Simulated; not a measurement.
# The substitutional impurity Bi_Al in AlN (P6_3mc) at charge +1, part 2 of 2

Aim: the structure, spin and electronic states of Bi_Al in AlN (P6_3mc) with charge +1. The model is a cell of 72 host atoms with 1 Al taken out and 1 Bi put in.

Plane-wave PAW DFT, r2SCAN and HSE06; relaxation and single points of a defect supercell at fixed charge in a uniform background.

So far: Set-up; Geometry, r2SCAN.

### Step 3. Geometry, HSE06

Level of this step: plane-wave PAW DFT, HSE06; relaxation of all atoms of a supercell at fixed charge in a uniform background; PAW set soft_1.

A change of functional changes the forces, most of all where a carrier localises, so the structure is relaxed again under HSE06.

qp1_M1.hrelax/input.yaml reads:

```yaml
crystal:
  checkpoint: "../qp1_M1.relax.run"
  host: checkpoint
total_charge: 1
basis:
  ecutwfc: 420
  xc_grid: 2
hamiltonian:
  xc: hse06
  pseudopotentials: { kind: paw, paw: { folder: soft_1 } }
kpoints:
  mp_grid: { grid: [1, 1, 1], shift: [0.25, 0.25, 0.25] }
magnetization:
  spin_polarized: true
  initial_magnetization: 1
  spin_locking: { lock_magnetization: hard }
scf:
  occupations: { method: fixed }
  max_iter: 60
output:
  forces: true
  charged_corrections:
    epsilon: [4.49, 4.49, 4.72]
    static_epsilon: [8.15, 8.15, 9.65]
    defect_position: [0.444444, 0.555556, 0.499602]
relax:
  f_tol: 0.03
  max_steps: 40
  escape_saddle: false
checkpoint:
  write: "../qp1_M1.hrelax.run"
  compress: false
  write_wavefunctions: true
  write_every: 100000
```

Started as:

```sh
$ dft run input.yaml --threads 8 --pin off --max-ram 18841MiB --backend cpu --events-out ev --progress --plain --runs-dir out
```

Numbers of over 12 decimals in the logs are rounded to 6 here.

Output:

```text
[...]
Warning: kpoints.mp_grid.shift: disabling space-group detection — at a shift other than 0 and half a step a hybrid functional's run that is held to the crystal's symmetry can end above its lowest state, and by default nothing tells of it, so the full k-mesh [...]
crystal.checkpoint: the structure is that of <dir>, a `relax` run, at its step 7: its result, under r2scan at a charge of 1 e; 72 atoms read, 4 with a starting moment; this deck's functional is hse06; [...]
exact exchange: scf.exx.singularity resolves to wigner_seitz, which cuts the screened interaction at the faces of the exchange supercell's Wigner-Seitz cell, so that each pair interacts once, at the shortest of its separations (the periodic images that this [...]
[...]
davidson cushion auto → on  (no smearing: the cushion is to keep the highest requested band from converging to the state above it; pin scf.eigensolver.cushion to override)
Crystal: 72 atoms, lattice volume = 748.907 Å³
Basis set: ecut = 420 eV, 14685 PW (Γ), exchange–correlation on 128×128×144 points (8 copies of the dense FFT grid, shifted against one another)
Bands: 222, of which v1, the nominal top of the filled ones, is band 150 counted from 1 (149 counted from 0)
Symmetry: 1 space group operations
k-points: 1
[...]
Starting moments: Σ|m| = 1 μB on 4 of 72 sites
[...]
SCF iter  14: F=-45137.704213 eV  HF=-45137.704213 eV  |F-HF|=3.30e-9  |Δ(HF+E_count)|=   3.03e-9  Δρ=1.09e-6 (↑9.99e-7 ↓1.09e-6)  dr2=8.44e-9  dr2_m=5.10e-9  M=1.000 μB ∫|m|=1.142 μB  ethr=5.19e-11  ⟨swp⟩=4.0  Hψ=1153  notcnv=0
SCF 1 converged in 14 iterations: F = -45137.704213 eV  dr2 = 8.44e-9
[...]
Starting moments: Σ|m| = 1 μB on 4 of 72 sites; this step starts from the density that it was given
[...]
Exchange kernel: α = 0.2500, screened, ω = 0.2079 Å⁻¹, Wigner–Seitz truncation, v(0) = 858.6100 eV·Å³, q-mesh 1×1×1, nearest image of the exchange supercell L = 9.32 Å, pair-density grid 45×45×48, without the augmentation charges, whose exchange is taken in [...]
Frozen-core exchange: fock
[...]
SCF iter   6: F=-45157.617858 eV  HF=-45157.617876 eV  |F-HF|=1.75e-5  |Δ(HF+E_count)|=   2.83e-5  Δρ=4.66e-5 (↑4.66e-5 ↓3.97e-5)  dr2=2.61e-5  dr2_m=8.06e-6  M=1.000 μB ∫|m|=1.254 μB  ethr=4.33e-8  ⟨swp⟩=3.5  Hψ=1055  notcnv=0
SCF 2 stopped early in 6 iterations: F = -45157.617858 eV  dr2 = 2.61e-5
  Residual-converged pass: ⟨swp⟩=4.0  Hψ=1135  notcnv=0  max |occ|·‖R‖ = 5.7e-6 eV (tolerance 6.7e-6 eV)  dr2=2.60e-5  dr2_m=8.21e-6  dr2_onsite=2.41e-6  max |Δocc| = 0.0e0
hybrid outer 1: dexx = +1.090e-1 eV, tail = 1.19e-4 eV
SCF iter   1: F=—  HF=-45157.617263 eV  |F-HF|=—  |Δ(HF+E_count)|=         —  Δρ=2.95e-5 (↑2.50e-5 ↓2.95e-5)  dr2=3.08e-5  dr2_m=1.53e-6  M=1.000 μB ∫|m|=1.255 μB  β_m=0.30  ethr=1.99e-7  ⟨swp⟩=3.0  Hψ=1007  notcnv=0
[...]
SCF iter   6: F=-45157.617259 eV  HF=-45157.617259 eV  |F-HF|=6.62e-8  |Δ(HF+E_count)|=   8.26e-9  Δρ=1.56e-6 (↑1.44e-6 ↓1.56e-6)  dr2=7.35e-8  dr2_m=4.27e-9  M=1.000 μB ∫|m|=1.256 μB  ethr=4.55e-11  ⟨swp⟩=7.0  Hψ=1238  notcnv=0  defer=2
SCF 3 converged in 6 iterations: F = -45157.617259 eV  dr2 = 7.35e-8
[...]
hybrid outer 2: dexx = +3.046e-6 eV, tail = 1.67e-7 eV, Δε = 1.42e-3 eV (about 6.74e-5 eV left of the loop's levels), ΔF = 2.34e-3 eV/Å (tail 2.46e-3)
this state was not tested for a lower state beside it, because the functional holds exact exchange (a hybrid, or Hartree-Fock), whose exchange loop this test does not read (fock_operator); [...]
relax step   1: F+E_penalty+E_count = -45157.61725932 eV  Δ(F+E_penalty+E_count) = +0.000e0 eV  max|allowed force component| = 1.892e-1 eV/Å  Δτ_max = 0.0000 Å  (26 SCF iters, accepted)
[...]
relax step   2: F+E_penalty+E_count = -45157.62089571 eV  Δ(F+E_penalty+E_count) = -3.636e-3 eV  max|allowed force component| = 2.522e-2 eV/Å  Δτ_max = 0.0106 Å  (7 SCF iters, dr2 threshold 2.24e-6 eV, accepted)
[...]
relax step   3: F+E_penalty+E_count = -45157.62089595 eV  Δ(F+E_penalty+E_count) = -2.433e-7 eV  max|allowed force component| = 2.387e-2 eV/Å  Δτ_max = 0.0000 Å  (5 SCF iters, accepted)
hybrid SCF converged: 2 outer / 5 inner (+0 warm-up), last move |dexx| = 1.67e-10 eV, tail = 3.03e-8 eV
Magnetization: 1.0000 μB (150.0000 up, 149.0000 down)
Absolute magnetization: 1.2406 μB (∫|ρ↑−ρ↓|, with the PAW one-centre terms)
[...]
Per-site moments (μB) at R_I (Å): [(5.684379789444816e-5, 0.774427), (-0.000634159, 0.763448), (-0.000744394, 0.775807), [... 69 left out ...]
Free energy (F): -45157.620896 eV
[...]
Internal energy: -45157.620896 eV  (E = F + TS)
E sigma→0 (E₀):  -45157.620896 eV
Fermi energy:    8.812310 (↑ 8.812310, ↓ 6.404139) eV
[...]
--- Forces (eV/Å), atoms counted from 1 ---
  atom   1  Al    -0.00060368    -0.00227586    -0.00236236
  atom   2  Al    -0.00511183    -0.01933083     0.00344206
  [... 8 atoms left out ...]
  atom  11  N      0.00121777     0.00722808    -0.00707604
  [... 14 atoms left out ...]
  atom  26  Al     0.00261549    -0.01905014     0.00477032
  [... 7 atoms left out ...]
  atom  34  Bi    -0.00322160    -0.00015531     0.02387227
  atom  35  N     -0.00101182     0.00323174    -0.00136129
  atom  36  N      0.00027036    -0.00076770     0.01089538
  [... 3 atoms left out ...]
  atom  40  N      0.00242909     0.00068381    -0.00042860
  [... 1 atom left out ...]
  atom  42  Al    -0.01344259     0.00966194     0.00356089
  atom  43  N     -0.00325329    -0.00696820    -0.00285562
  [... 14 atoms left out ...]
  atom  58  Al     0.01643789     0.00634740     0.00476145
  [... 7 atoms left out ...]
  atom  66  Al     0.01380413     0.01353615     0.00287367
  [... 6 atoms left out ...]
  max |Σ_I F_I| component: 3.77e-6 eV/Å
[...]
--- Band table (eV) ---
[...]
guard bands above this table: 21 of the run's 222 bands. The solve was not asked for them (output.publish_guard_bands: true or output.eigenvalues: true publishes all)
--- Relaxed structure (3 steps of the walk, 3 accepted, 0 SCFs on fresh bases) ---
  F+E_penalty+E_count = -45157.62089595 eV   max|allowed force component| = 2.387e-2 eV/Å
  atoms:
    - { symbol: Al, position: [0.221730, 0.110234, 0.249159], spin: 0.0 }
    - { symbol: Al, position: [0.104808, 0.215286, 0.500394], spin: 0.0 }
    [... 8 atoms left out ...]
    - { symbol: N, position: [0.192448, 0.429206, 0.429332], spin: 0.238806 }
    [... 14 atoms left out ...]
    - { symbol: Al, position: [0.443960, 0.216105, 0.500165], spin: 0.0 }
    [... 7 atoms left out ...]
    - { symbol: Bi, position: [0.443549, 0.556253, 0.501181], spin: 0.0 }
    - { symbol: N, position: [0.568602, 0.431065, 0.429848], spin: 0.223881 }
    - { symbol: N, position: [0.444344, 0.555366, 0.194128], spin: 0.0 }
    [... 3 atoms left out ...]
    - { symbol: N, position: [0.444400, 0.555195, 0.722474], spin: 0.283582 }
    [... 1 atom left out ...]
    - { symbol: Al, position: [0.444320, 0.895316, 0.500076], spin: 0.0 }
    - { symbol: N, position: [0.570512, 0.807341, 0.429244], spin: 0.253731 }
    [... 14 atoms left out ...]
    - { symbol: Al, position: [0.783576, 0.555705, 0.500166], spin: 0.0 }
    [... 7 atoms left out ...]
    - { symbol: Al, position: [0.784412, 0.894916, 0.500373], spin: 0.0 }
    [... 6 atoms left out ...]
```

Elapsed: 5.8 min, on 8 threads of Arm Neoverse V2, shared host; peak memory 3.2 GiB; 44 min of CPU time.

The steps of the relaxation:

```tsv
step	energy less that of the first step (eV)	largest force component (eV/Å)
1	0.0000	0.1892
2	-0.0036	0.0252
3	-0.0036	0.0239
```

The atoms that moved most (Å):

```tsv
atom	dx	dy	dz	length
N40	0.000	0.000	-0.011	0.011
N43	0.000	-0.009	0.003	0.010
N35	-0.008	0.005	0.003	0.010
N11	0.007	0.005	0.003	0.009
```

The largest force component ends at 0.0239 eV/Å, within the tolerance of 0.03 eV/Å. The energy fell by 0.00 eV.

Neighbours of Bi34 at the end:

```tsv
atom	distance (Å)
N35	2.141
N11	2.149
N43	2.149
N40	2.203
N36	3.057
Al42	3.156
Al10	3.157
Al66	3.167
Al2	3.167
Al45	3.168
Al13	3.168
Al58	3.171
Al26	3.172
Al37	3.178
Al41	3.186
Al9	3.186
```

### Step 4. Single point on the relaxed structure

This run also reports how far each state near the gap is spread, and the spin density at the nuclei.

qp1_M1.hyb/input.yaml reads:

```yaml
crystal:
  checkpoint: "../qp1_M1.hrelax.run"
  host: checkpoint
total_charge: 1
basis:
  ecutwfc: 420
  xc_grid: 2
hamiltonian:
  xc: hse06
  pseudopotentials: { kind: paw, paw: { folder: soft_1 } }
kpoints:
  mp_grid: { grid: [1, 1, 1], shift: [0.25, 0.25, 0.25] }
magnetization:
  spin_polarized: true
  initial_magnetization: 1
  spin_locking: { lock_magnetization: hard }
scf:
  occupations: { method: fixed }
  max_iter: 60
output:
  forces: true
  charged_corrections:
    epsilon: [4.49, 4.49, 4.72]
    static_epsilon: [8.15, 8.15, 9.65]
    defect_position: [0.444444, 0.555556, 0.499602]
  eigenvalues: true
  eigenstates: { localisation: true }
  populations: true
  efg: {}
  write_density: true
  write_potential: true
  volumetric_format: npy
checkpoint:
  read: "../qp1_M1.hrelax.run"
  write: "../qp1_M1.hyb.run"
  compress: false
  write_wavefunctions: false
  write_every: 100000
```

Output:

```text
[...]
Warning: checkpoint.read: spin seed differs: saved <digest>, current <digest>; [...]
[...]
Bi: output.efg is read without spin–orbit coupling, which moves field gradients at and beside such atoms by some per cent and up to a factor of two; PAW files take it under magnetization.noncollinear and magnetization.spin_orbit
[...]
Crystal: 72 atoms, lattice volume = 748.907 Å³
Basis set: ecut = 420 eV, 14685 PW (Γ), exchange–correlation on 128×128×144 points (8 copies of the dense FFT grid, shifted against one another)
Bands: 222, of which v1, the nominal top of the filled ones, is band 150 counted from 1 (149 counted from 0)
Symmetry: 1 space group operations
k-points: 1
[...]
atom  66  Al V_zz =    -1.205938   η = 0.3153   by run symmetry: not_imposed
[...]
F Makov-Payne    = n/a  (the rows are of the electrons' constant alone; dft place-levels tells what screens the charge)
[...]
--- Band table (eV) ---
[...]
--- Löwdin populations: 72 sites ---
  site symbol       q [e]    m [muB]
     0     Al      1.8728     0.0002
     1     Al      1.8953    -0.0046
  [... 8 atoms left out ...]
    10      N      5.9690     0.2108
  [... 14 atoms left out ...]
    25     Al      1.8930    -0.0020
  [... 7 atoms left out ...]
    33     Bi     13.4435     0.0908
    34      N      5.9733     0.1942
    35      N      6.0391    -0.0041
  [... 3 atoms left out ...]
    39      N      5.9779     0.2382
  [... 1 atom left out ...]
    41     Al      1.8942    -0.0027
    42      N      5.9691     0.2114
  [... 14 atoms left out ...]
    57     Al      1.8931    -0.0020
  [... 7 atoms left out ...]
    65     Al      1.8952    -0.0046
  [... 6 atoms left out ...]
  spilling = 0.008117 (of n_electrons = 299.000000)
[key lines of the parts left out:]
Magnetization: 1.0000 μB (150.0000 up, 149.0000 down)
Free energy (F): -45157.620896 eV
Fermi energy:    8.812327 (↑ 8.812327, ↓ 6.404137) eV
```

The job ended after 1.8 min (8 threads; peak memory 2.9 GiB).

States next to the filling edge at the first k-point, on the run's own zero (eigenstates.tsv). The participation number counts the atoms that a state is spread over, of 72; bands count from 0.

```tsv
spin	band	energy (eV)	occupation	participation	largest share on	share
down	143	6.028	1.00	42.0	N7	0.05
down	144	6.054	1.00	41.5	N47	0.05
down	145	6.227	1.00	44.1	N31	0.04
down	146	6.258	1.00	36.8	N63	0.05
down	147	6.274	1.00	37.1	N4	0.06
down	148	6.404	1.00	45.0	N15	0.04
down	149	10.332	0.00	7.4	Bi34	0.20
down	150	12.552	0.00	14.4	Bi34	0.20
down	151	12.694	0.00	12.8	Bi34	0.22
down	152	13.136	0.00	22.2	Bi34	0.16
down	153	13.387	0.00	65.9	Al1	0.03
up	144	6.020	1.00	39.7	N68	0.05
up	145	6.196	1.00	41.7	N63	0.04
up	146	6.215	1.00	39.8	N4	0.05
up	147	6.247	1.00	37.3	N63	0.05
up	148	6.367	1.00	43.8	N24	0.04
up	149	8.812	1.00	7.1	Bi34	0.20
up	150	12.287	0.00	11.6	Bi34	0.24
up	151	12.431	0.00	10.2	Bi34	0.26
up	152	12.943	0.00	12.8	Bi34	0.23
up	153	13.373	0.00	66.0	Al1	0.03
up	154	13.469	0.00	59.7	Bi34	0.04
```

Under HSE06 at one point at (¼, ¼, ¼), the highest filled state is spin up, spread over 7 of 72 atoms, and the lowest empty one, 1.52 eV above it, is spin down, spread over 7 of 72 atoms.

Löwdin populations of the atoms near the centre, and their excess over far atoms of the same element, which can also hold differences between inequivalent host sites (the log counts sites from 0):

```tsv
atom	distance from the centre (Å)	electrons	excess
Bi34	0.02	13.443	-
N35	2.12	5.973	-0.072
N43	2.15	5.969	-0.077
N11	2.15	5.969	-0.077
N40	2.22	5.978	-0.068
N36	3.04	6.039	-0.007
Al58	3.16	1.893	0.018
Al26	3.16	1.893	0.018
```

The largest moments in the atoms' spheres: N40 0.19, N43 0.17, N11 0.17, N35 0.15, Bi34 0.09, N51 0.02 μB.

Isotropic hyperfine couplings from the contact spin densities (Fermi contact term with core polarisation, no dipolar part), the largest:

```tsv
atom	isotope	distance from the centre (Å)	contact spin density (e/Å³)	A (MHz)
Bi34	209Bi	0.02	203	21988.7
N40	14N	2.22	0.897	43.0
N35	14N	2.12	0.731	35.0
N43	14N	2.15	0.651	31.2
N11	14N	2.15	0.650	31.1
Al2	27Al	3.17	-0.0599	-10.3
Al66	27Al	3.17	-0.0598	-10.3
Al13	27Al	3.19	-0.0501	-8.6
Al45	27Al	3.18	-0.0500	-8.6
Al37	27Al	3.18	-0.0494	-8.5
```

Spin density in the ac plane at fractional y = 0.556, through the centre, with atoms of Al and N and Bi within 0.45 Å of it.

Ten even steps from '0' (-0.05 e/Å³) to '9' (0.37 e/Å³), each cell a mean:
```
11111111111111111111111111
11111111111111111111111111
11111111111111111111111111
11111111111111111111111111
11111111112321111111111111
11111111112541111111111111
11111111112751111111111111
11111111113972111111111111
11111111111221111111111111
11111111111111111111111111
11111111121112111111111111
11111111111001111111111111
11111111011111101111111111
11111111111211011111111111
11111111111111111111111111
11111111111111111111111111
11111111111111111111111111
11111111111111111111111111
11111111111001111111111111
11111111111111111111111111
11111111111111111111111111
11111111111111111111111111
11111111111111111111111111
11111111111111111111111111
```
Columns run along a (9.3 Å), rows up along c (10.0 Å). Atoms in or near the plane, at fractional coordinates: Al at (0.10, 0.50), N at (0.11, 0.19), Al at (0.11, 0.00), N at (0.11, 0.69), Bi at (0.44, 0.50), N at (0.44, 0.19), Al at (0.44, 0.00), N at (0.44, 0.72), Al at (0.78, 0.50), N at (0.78, 0.19), Al at (0.78, 0.00), N at (0.78, 0.69).

Valence density in the ac plane at fractional y = 0.556, through the centre, with atoms of Al and N and Bi within 0.45 Å of it. It is the smooth field of the valence electrons, not physical close to the nuclei.

Ten steps, logarithmic in the rise over the least value, from '0' (0.1 e/Å³) to '9' (7.7 e/Å³), each cell a mean:
```
32001344331002344321012344
32112334332112334321112344
21111222221111222211112233
11111111112221111111111121
12222211134543211122222111
34555321246776421245654211
46777422357886422357875322
46887421246775311357875312
35676321124553211246764211
23443210134554210134443100
11222111257886421112221111
21001222369998532220002233
32002333368997533321012344
32112333346775333322112344
21111222223332222221112233
11111111111111111111111121
12222111122332111122222111
34554321235654311235554211
46776422347876422357775322
46887421247886422357876322
35775321235665311246764211
23443210123443200134443100
12222111111111111122222111
21001233321001233220002222
```
Columns run along a (9.3 Å), rows up along c (10.0 Å). Atoms in or near the plane, at fractional coordinates: Al at (0.10, 0.50), N at (0.11, 0.19), Al at (0.11, 0.00), N at (0.11, 0.69), Bi at (0.44, 0.50), N at (0.44, 0.19), Al at (0.44, 0.00), N at (0.44, 0.72), Al at (0.78, 0.50), N at (0.78, 0.19), Al at (0.78, 0.00), N at (0.78, 0.69).

Electrostatic potential energy in the ac plane at fractional y = 0.556, through the centre, with atoms of Al and N and Bi within 0.45 Å of it. With pseudopotentials it is smooth inside the atoms' cores, unlike the true potential.

Values in eV, 13 rows by 16 columns, each cell a mean:
```
  1   0  -1   3  10   5  -2   0  -1   9   8  -1   1  -2   6   9
 10   7   7   9  10  10   8   6   9  10  10   9   6   8  10  10
  8   9   9   6   2   6   3  -2   7   4   3   9   9  10   5   3
  4 -24 -22   4   3   5 -21 -36  -4   4   4  -4 -30 -11   4   1
  7 -17 -15   8  10   9   1  -6   6   9  10   1 -22  -5   9   9
  2  -1  -2   5   9   0 -24 -30 -13   6   9   1  -1  -2   7   9
 -3   8   3   0   8  -9 -39 -41 -28   3   7  -3   9   1   3   8
  6  -1   0   8  10   4 -13 -19  -4   8  10   4  -1   1   9  10
 10  10  10  10   8   9   9   9   9   8   9  10  10  10   9   8
  6  -3   0   6   0   5   0  -8   5   2   2   6  -5   3   3  -1
  3 -33 -27   5   5   7 -20 -35  -3   6   6  -5 -37 -18   7   6
  8  -4  -2   9  10   9   2  -3   6  10  10   6  -6   2  10  11
 -2   4   2   1  10   3  -1   5  -3   8   8  -3   6  -1   5   9
```
Columns run along a (9.3 Å; values clipped at the 3rd and 97th percentile), rows up along c (10.0 Å). Atoms in or near the plane, at fractional coordinates: Al at (0.10, 0.50), N at (0.11, 0.19), Al at (0.11, 0.00), N at (0.11, 0.69), Bi at (0.44, 0.50), N at (0.44, 0.19), Al at (0.44, 0.00), N at (0.44, 0.72), Al at (0.78, 0.50), N at (0.78, 0.19), Al at (0.78, 0.00), N at (0.78, 0.69).

### Step 5. Results

| Property | Result |
| --- | --- |
| charge | +1 |
| total moment | 1.00 μB, locked in the input |
| energy gained in the first finished relaxation of this state as set up | 6.39 eV, from the randomly displaced start |
| largest displacement from the ideal sites (HSE06) | 0.32 Å, counted against the far atoms |
| neighbours of Bi34 (HSE06) | N 2.14, N 2.15, N 2.15, N 2.20, N 3.06, Al 3.16, Al 3.16, Al 3.17, Al 3.17, Al 3.17, Al 3.17, Al 3.17, Al 3.17, Al 3.18 Å |
| move of Bi34 off its site | 0.02 Å |
| highest filled state at the first k-point | spin up, spread over 7 of 72 atoms |
| lowest empty state at the first k-point | 1.52 eV above it, spin down, spread over 7 of 72 atoms |
| largest moment in an atom's sphere | 0.19 μB on N40, 2.2 Å from the centre |
| largest contact hyperfine coupling | 21989 MHz (209Bi, Bi34) |

**Reading.** At charge +1 the cell relaxes by 6.39 eV from its start (a figure that depends in part on that start) in its first finished relaxation; after the last one (HSE06) atoms stand up to 0.32 Å from the ideal sites; at the first k-point the highest filled state is spread over 7 of 72 atoms and the lowest empty one lies 1.52 eV above it. The energy fell by 6.390 eV from the randomly displaced start; against the sites as typed, N40 ends farthest off, by 0.33 Å, once the mean shift is taken out. Under HSE06, from the first step to the last the energy fell by 0.004 eV, and the largest move was 0.011 Å (N40). What this leaves open: one k-point off the zone centre stands for the whole zone; spin–orbit coupling, which can matter with heavy atoms, is left out.

[Logs are printed without paths, hosts, clocks, repeated set-up lines and the standing remarks that a program may print on its own settings, such as how far it seeks lower states.]

[Hosts, paths, dates, database ids (printed as entryN), source tags and the programs' standing remarks are cut or masked in the printed files.]

[A defect's name tells the site on which it was built; relaxed atoms can leave that site.]

[For some hosts the program warned that the k-mesh of the response run may be too coarse for force constants and the static dielectric constant; such warnings are not shown here.]
